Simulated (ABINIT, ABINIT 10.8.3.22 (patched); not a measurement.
# Completion of the band sum in GW: MgO (Fm-3m)

Can a closure trick stand in for empty bands in GW on MgO (Fm-3m)?

Main program and level: ABINIT 10.8.3.22 (patched build); PBE and many-body steps on it, plane waves.

Most raw output is cut from this account.

### Step 1. Starting point

Symmetry: Fm-3m, No. 225, cubic system. The conventional cell has a = 4.194 Å, b = 4.194 Å, c = 4.194 Å, α = 90.00°, β = 90.00°, γ = 90.00°. Mg has 6 O at 2.10 Å nearest. O has 6 Mg at 2.10 Å nearest. Farther neighbours and most contacts between anions are not listed.

Coordinates:

```cif
data_structure
_symmetry_space_group_name_H-M 'P 1'
_symmetry_Int_Tables_number 1
_cell_length_a 2.9656
_cell_length_b 2.9656
_cell_length_c 2.9656
_cell_angle_alpha 60.000
_cell_angle_beta 60.000
_cell_angle_gamma 60.000
_cell_volume 18.44
loop_
_atom_site_label
_atom_site_type_symbol
_atom_site_fract_x
_atom_site_fract_y
_atom_site_fract_z
_atom_site_occupancy
Mg1 Mg 0.00000 0.00000 0.00000 1
O2 O 0.50000 0.50000 0.50000 1
```

The cell and positions are those that the Materials Project relaxed with its own functionals (PBE, PBE+U or r2SCAN), kept fixed.

### Step 2. Empty states on the mesh, 4×4×4 mesh, 37 bands

This step: ABINIT 10.8.3.22 (patched build); DFT, PBE, plane waves, norm-conserving pseudopotentials.

The sums over transitions need many empty states on a uniform mesh; this step solves for them.

Contents of run.abi:

```
acell 3*1.0 Angstrom
rprim 
  -0.000000000000 2.097001392700 2.097001392700
  2.097001392700 -0.000000000000 2.097001392700
  2.097001392700 2.097001392700 -0.000000000000
ntypat 2
znucl 12 8
natom 2
typat 1 2
xred 
  0.000000000000 0.000000000000 0.000000000000
  0.500000000000 0.500000000000 0.500000000000
pp_dirpath "pseudos"
pseudos "Mg.upf, O.upf"
ecut 38
ngkpt 4 4 4
nshiftk 1
shiftk 0 0 0
kptopt 1
chksymbreak 0
iscf -2
irdden 1
istwfk *1
nband 37
nbdbuf 4
tolwfr 1e-09
nstep 60
prtvol 0
indata_prefix "in"
outdata_prefix "out"
tmpdata_prefix "tmp"
```

The run is started by

```bash
$ abinit run.abi > log
```

The job ended after 6 s (1 MPI rank of Arm Neoverse V1, shared host; peak memory 0.06 GiB).

This step gave:

```yaml
gap: 4.895 eV
k_of_the_valence_top: 0, 0, 0
k_of_the_conduction_bottom: 0, 0, 0
least_direct_gap: 4.895 eV
k_points_computed: 8
lowest_point_of_the_top_converged_band_above_the_valence_top: 60.2574 eV
```

On this mesh the gap is 4.895 eV.

The density comes from a self-consistent run that is not shown.

### Step 3. Screening, 4×4×4 mesh, 33 bands, screening to 152.4 eV

The RPA dielectric matrix is built and inverted for each q.

This step: RPA screening on PBE, plane waves, norm-conserving pseudopotentials.

Changes to run.abi since step 2:

```diff
@@ -20,10 +20,11 @@
 chksymbreak 0
-iscf -2
-irdden 1
 istwfk *1
-nband 37
-nbdbuf 4
-tolwfr 1e-09
-nstep 60
-prtvol 0
+occopt 1
+irdwfk 1
+optdriver 3
+nband 33
+ecuteps 5.6
+inclvkb 2
+awtr 1
+symchi 1
 indata_prefix "in"
```

The run is started by

```bash
$ abinit run.abi > log
```

The job ended after 7.8 s (1 MPI rank; peak memory 0.12 GiB).

This step gave:

- ε∞ with local fields, on this mesh, along the program's q direction: 3.190
- the same without local fields: 3.396
- plasma frequency: 34.59 eV
- plane waves in the screening matrix: 65

Local fields lower ε∞ by 6 %. On a Γ-centred mesh this coarse the value itself is usually too large, while a short band sum pulls it down.

### Step 4. 33 bands

The self-energy is evaluated for the states that the input lists, and the levels follow from it, in one-shot runs by the linearised quasiparticle equation.

This step: G0W0 on PBE, plane waves, norm-conserving pseudopotentials.

Changes to run.abi since step 3:

```diff
@@ -23,8 +23,15 @@
 irdwfk 1
-optdriver 3
+optdriver 4
 nband 33
+gwcalctyp 0
+ecutsigx 38
+symsigma 1
+nkptgw 1
+kptgw 
+  0.0000000000 0.0000000000 0.0000000000
+bdgw 
+  6 12
 ecuteps 5.6
-inclvkb 2
-awtr 1
-symchi 1
+irdscr 1
+ppmodel 1
 indata_prefix "in"
```

The run is started by

```bash
$ abinit run.abi > log
```

Elapsed: 2.5 s, on 1 MPI rank; peak memory 0.13 GiB.

This step gave:

```yaml
g0w0_gap_on_the_points_computed: 7.008 eV
starting_gap_on_the_mesh: 4.895 eV
k_of_the_valence_top: 0, 0, 0
k_of_the_conduction_bottom: 0, 0, 0
z_at_the_valence_top: 0.81
z_at_the_conduction_bottom: 0.857
least_direct_g0w0_gap_on_the_computed_points: 7.008 eV
```

The gap on the mesh goes from 4.89 eV to 7.01 eV, a correction of +2.11 eV.

### Step 5. Screening, 4×4×4 mesh, 16 bands, screening to 152.4 eV

This step: RPA screening on PBE, plane waves, norm-conserving pseudopotentials.

Changes to run.abi since step 4:

```diff
@@ -23,15 +23,8 @@
 irdwfk 1
-optdriver 4
-nband 33
-gwcalctyp 0
-ecutsigx 38
-symsigma 1
-nkptgw 1
-kptgw 
-  0.0000000000 0.0000000000 0.0000000000
-bdgw 
-  6 12
+optdriver 3
+nband 16
 ecuteps 5.6
-irdscr 1
-ppmodel 1
+inclvkb 2
+awtr 1
+symchi 1
 indata_prefix "in"
```

The run is started by

```bash
$ abinit run.abi > log
```

Elapsed: 3.6 s, on 1 MPI rank; peak memory 0.09 GiB.

Numbers from this step:

| Quantity | Value |
| --- | --- |
| ε∞ with local fields, on this mesh, along the program's q direction | 3.132 |
| the same without local fields | 3.301 |
| plasma frequency | 34.59 eV |
| plane waves in the screening matrix | 65 |

### Step 6. 16 bands

This step: G0W0 on PBE, plane waves, norm-conserving pseudopotentials.

Changes to run.abi since step 5:

```diff
@@ -23,8 +23,15 @@
 irdwfk 1
-optdriver 3
+optdriver 4
 nband 16
+gwcalctyp 0
+ecutsigx 38
+symsigma 1
+nkptgw 1
+kptgw 
+  0.0000000000 0.0000000000 0.0000000000
+bdgw 
+  6 12
 ecuteps 5.6
-inclvkb 2
-awtr 1
-symchi 1
+irdscr 1
+ppmodel 1
 indata_prefix "in"
```

The run is started by

```bash
$ abinit run.abi > log
```

Run time: 2.1 s. Hardware: 1 MPI rank; peak memory 0.11 GiB.

This step gave:

* G0W0 gap on the points computed: 7.173 eV
* starting gap on the mesh: 4.895 eV
* k of the valence top: 0, 0, 0
* k of the conduction bottom: 0, 0, 0
* Z at the valence top: 0.806
* Z at the conduction bottom: 0.855
* least direct G0W0 gap on the computed points: 7.173 eV

Against G0W0 in ABINIT (4×4×4 mesh, 33 bands, screening to 152.4 eV, Godby-Needs plasmon pole), the gap moves by +0.165 eV.

### Step 7. Screening, 4×4×4 mesh, 16 bands, screening to 152.4 eV

This step: RPA screening on PBE, plane waves, norm-conserving pseudopotentials.

Changes to run.abi since step 6:

```diff
@@ -23,15 +23,10 @@
 irdwfk 1
-optdriver 4
+optdriver 3
 nband 16
-gwcalctyp 0
-ecutsigx 38
-symsigma 1
-nkptgw 1
-kptgw 
-  0.0000000000 0.0000000000 0.0000000000
-bdgw 
-  6 12
 ecuteps 5.6
-irdscr 1
-ppmodel 1
+inclvkb 2
+awtr 1
+symchi 1
+gwcomp 1
+gwencomp 3
 indata_prefix "in"
```

The run is started by

```bash
$ abinit run.abi > log
```

Elapsed: 8.1 s, on 1 MPI rank; peak memory 0.11 GiB.

This step gave:

| Property | Result |
| --- | --- |
| ε∞ with local fields, on this mesh, along the program's q direction | 3.141 |
| the same without local fields | 3.301 |
| plasma frequency | 34.59 eV |
| plane waves in the screening matrix | 65 |

### Step 8. 16 bands, completed

This step: G0W0 on PBE, plane waves, norm-conserving pseudopotentials.

Changes to run.abi since step 7:

```diff
@@ -23,8 +23,15 @@
 irdwfk 1
-optdriver 3
+optdriver 4
 nband 16
+gwcalctyp 0
+ecutsigx 38
+symsigma 1
+nkptgw 1
+kptgw 
+  0.0000000000 0.0000000000 0.0000000000
+bdgw 
+  6 12
 ecuteps 5.6
-inclvkb 2
-awtr 1
-symchi 1
+irdscr 1
+ppmodel 1
 gwcomp 1
```

The run is started by

```bash
$ abinit run.abi > log
```

The job ended after 2.1 s (1 MPI rank; peak memory 0.11 GiB).

This step gave:

- G0W0 gap on the points computed: 7.164 eV
- starting gap on the mesh: 4.895 eV
- k of the valence top: 0, 0, 0
- k of the conduction bottom: 0, 0, 0
- least direct G0W0 gap on the computed points: 7.164 eV

Against G0W0 in ABINIT (4×4×4 mesh, 33 bands, screening to 152.4 eV, Godby-Needs plasmon pole), the gap moves by +0.156 eV.

### Step 9. Screening, 4×4×4 mesh, 17 bands, screening to 152.4 eV

This step: RPA screening on PBE, plane waves, norm-conserving pseudopotentials.

Changes to run.abi since step 8:

```diff
@@ -23,17 +23,8 @@
 irdwfk 1
-optdriver 4
-nband 16
-gwcalctyp 0
-ecutsigx 38
-symsigma 1
-nkptgw 1
-kptgw 
-  0.0000000000 0.0000000000 0.0000000000
-bdgw 
-  6 12
+optdriver 3
+nband 17
 ecuteps 5.6
-irdscr 1
-ppmodel 1
-gwcomp 1
-gwencomp 3
+inclvkb 2
+awtr 1
+symchi 1
 indata_prefix "in"
```

The run is started by

```bash
$ abinit run.abi > log
```

Run time: 3.8 s. Hardware: 1 MPI rank; peak memory 0.09 GiB.

Numbers from this step:

```
ε∞ with local fields, on this mesh, along the program's q direction : 3.146
the same without local fields                                       : 3.321
plasma frequency                                                    : 34.59 eV
plane waves in the screening matrix                                 : 65
```

### Step 10. 17 bands

This step: G0W0 on PBE, plane waves, norm-conserving pseudopotentials.

Changes to run.abi since step 9:

```diff
@@ -23,8 +23,15 @@
 irdwfk 1
-optdriver 3
+optdriver 4
 nband 17
+gwcalctyp 0
+ecutsigx 38
+symsigma 1
+nkptgw 1
+kptgw 
+  0.0000000000 0.0000000000 0.0000000000
+bdgw 
+  6 12
 ecuteps 5.6
-inclvkb 2
-awtr 1
-symchi 1
+irdscr 1
+ppmodel 1
 indata_prefix "in"
```

The run is started by

```bash
$ abinit run.abi > log
```

Run time: 2.1 s. Hardware: 1 MPI rank; peak memory 0.11 GiB.

Numbers from this step:

```yaml
g0w0_gap_on_the_points_computed: 7.155 eV
starting_gap_on_the_mesh: 4.895 eV
k_of_the_valence_top: 0, 0, 0
k_of_the_conduction_bottom: 0, 0, 0
least_direct_g0w0_gap_on_the_computed_points: 7.155 eV
```

Against G0W0 in ABINIT (4×4×4 mesh, 33 bands, screening to 152.4 eV, Godby-Needs plasmon pole), the gap moves by +0.147 eV.

### Step 11. Screening, 4×4×4 mesh, 17 bands, screening to 152.4 eV

This step: RPA screening on PBE, plane waves, norm-conserving pseudopotentials.

Changes to run.abi since step 10:

```diff
@@ -23,15 +23,10 @@
 irdwfk 1
-optdriver 4
+optdriver 3
 nband 17
-gwcalctyp 0
-ecutsigx 38
-symsigma 1
-nkptgw 1
-kptgw 
-  0.0000000000 0.0000000000 0.0000000000
-bdgw 
-  6 12
 ecuteps 5.6
-irdscr 1
-ppmodel 1
+inclvkb 2
+awtr 1
+symchi 1
+gwcomp 1
+gwencomp 3
 indata_prefix "in"
```

The run is started by

```bash
$ abinit run.abi > log
```

It took 8.3 s on 1 MPI rank; peak memory 0.11 GiB.

This step gave:

* ε∞ with local fields, on this mesh, along the program's q direction: 3.154
* the same without local fields: 3.321
* plasma frequency: 34.59 eV
* plane waves in the screening matrix: 65

### Step 12. 17 bands, completed

This step: G0W0 on PBE, plane waves, norm-conserving pseudopotentials.

Changes to run.abi since step 11:

```diff
@@ -23,8 +23,15 @@
 irdwfk 1
-optdriver 3
+optdriver 4
 nband 17
+gwcalctyp 0
+ecutsigx 38
+symsigma 1
+nkptgw 1
+kptgw 
+  0.0000000000 0.0000000000 0.0000000000
+bdgw 
+  6 12
 ecuteps 5.6
-inclvkb 2
-awtr 1
-symchi 1
+irdscr 1
+ppmodel 1
 gwcomp 1
```

The run is started by

```bash
$ abinit run.abi > log
```

The job ended after 2.2 s (1 MPI rank; peak memory 0.11 GiB).

Numbers from this step:

```yaml
g0w0_gap_on_the_points_computed: 7.154 eV
starting_gap_on_the_mesh: 4.895 eV
k_of_the_valence_top: 0, 0, 0
k_of_the_conduction_bottom: 0, 0, 0
least_direct_g0w0_gap_on_the_computed_points: 7.154 eV
```

Against G0W0 in ABINIT (4×4×4 mesh, 33 bands, screening to 152.4 eV, Godby-Needs plasmon pole), the gap moves by +0.146 eV.

### Step 13. The runs together

Times are wall times on 1 MPI rank of Arm Neoverse V1, shared host, good to a factor of about two. A run's time includes the screening step that it read.

```
                run   mesh  bands  screening cutoff (eV)  DFT gap (eV)  gap on the mesh (eV)  direct (eV)  ε∞ used   time
           33 bands  4×4×4     33                  152.4         4.895                 7.008        7.008     3.19   10 s
           16 bands  4×4×4     16                  152.4         4.895                 7.173        7.173     3.13  5.7 s
16 bands, completed  4×4×4     16                  152.4         4.895                 7.164        7.164     3.14   10 s
           17 bands  4×4×4     17                  152.4         4.895                 7.155        7.155     3.15  5.9 s
17 bands, completed  4×4×4     17                  152.4         4.895                 7.154        7.154     3.15   11 s
```

### Step 14. Outcome

```json
{"33 bands": "7.008 eV", "16 bands": "7.173 eV", "16 bands, completed": "7.164 eV", "17 bands": "7.155 eV", "17 bands, completed": "7.154 eV"}
```

What this shows: 16 bands: +0.165 eV against 33 bands. 16 bands, completed: +0.156 eV against 33 bands. 17 bands: +0.147 eV against 33 bands. 17 bands, completed: +0.146 eV against 33 bands. The row with most bands is itself short of the limit, so it is no exact reference, and agreement of a truncated run with it can be a cancellation between the edges. In the G0W0 runs levels were corrected at 1 k point alone, so a gap called «on the mesh» is the least over those, and an edge elsewhere would be missed. The 4×4×4 mesh is coarse for this cell, which bears on the long-range parts of exchange and screening.

[Paths, hosts, dates, memory and timing lines, banners, echoed tables and standing remarks are left out of the program output.]

[Logs are printed without paths, hosts, clocks, repeated set-up lines and the standing remarks that a program may print on its own settings, such as how far it seeks lower states.]

[Runs of the session that timed out or met a known fault of the program may be left out.]

[Hosts, paths, dates, database ids (printed as entryN), source tags and the programs' standing remarks are cut or masked in the printed files.]

[G0W0 gaps are taken among the corrected bands and points alone; a level outside them can change the order at an edge.]

[Where the unnamed code stands beside ABINIT at settings called matched, ABINIT's density can come from a denser mesh and the files from another edition; pairs whose starting gaps differed by over 0.03 eV were left out, so agreement reads better than it is.]
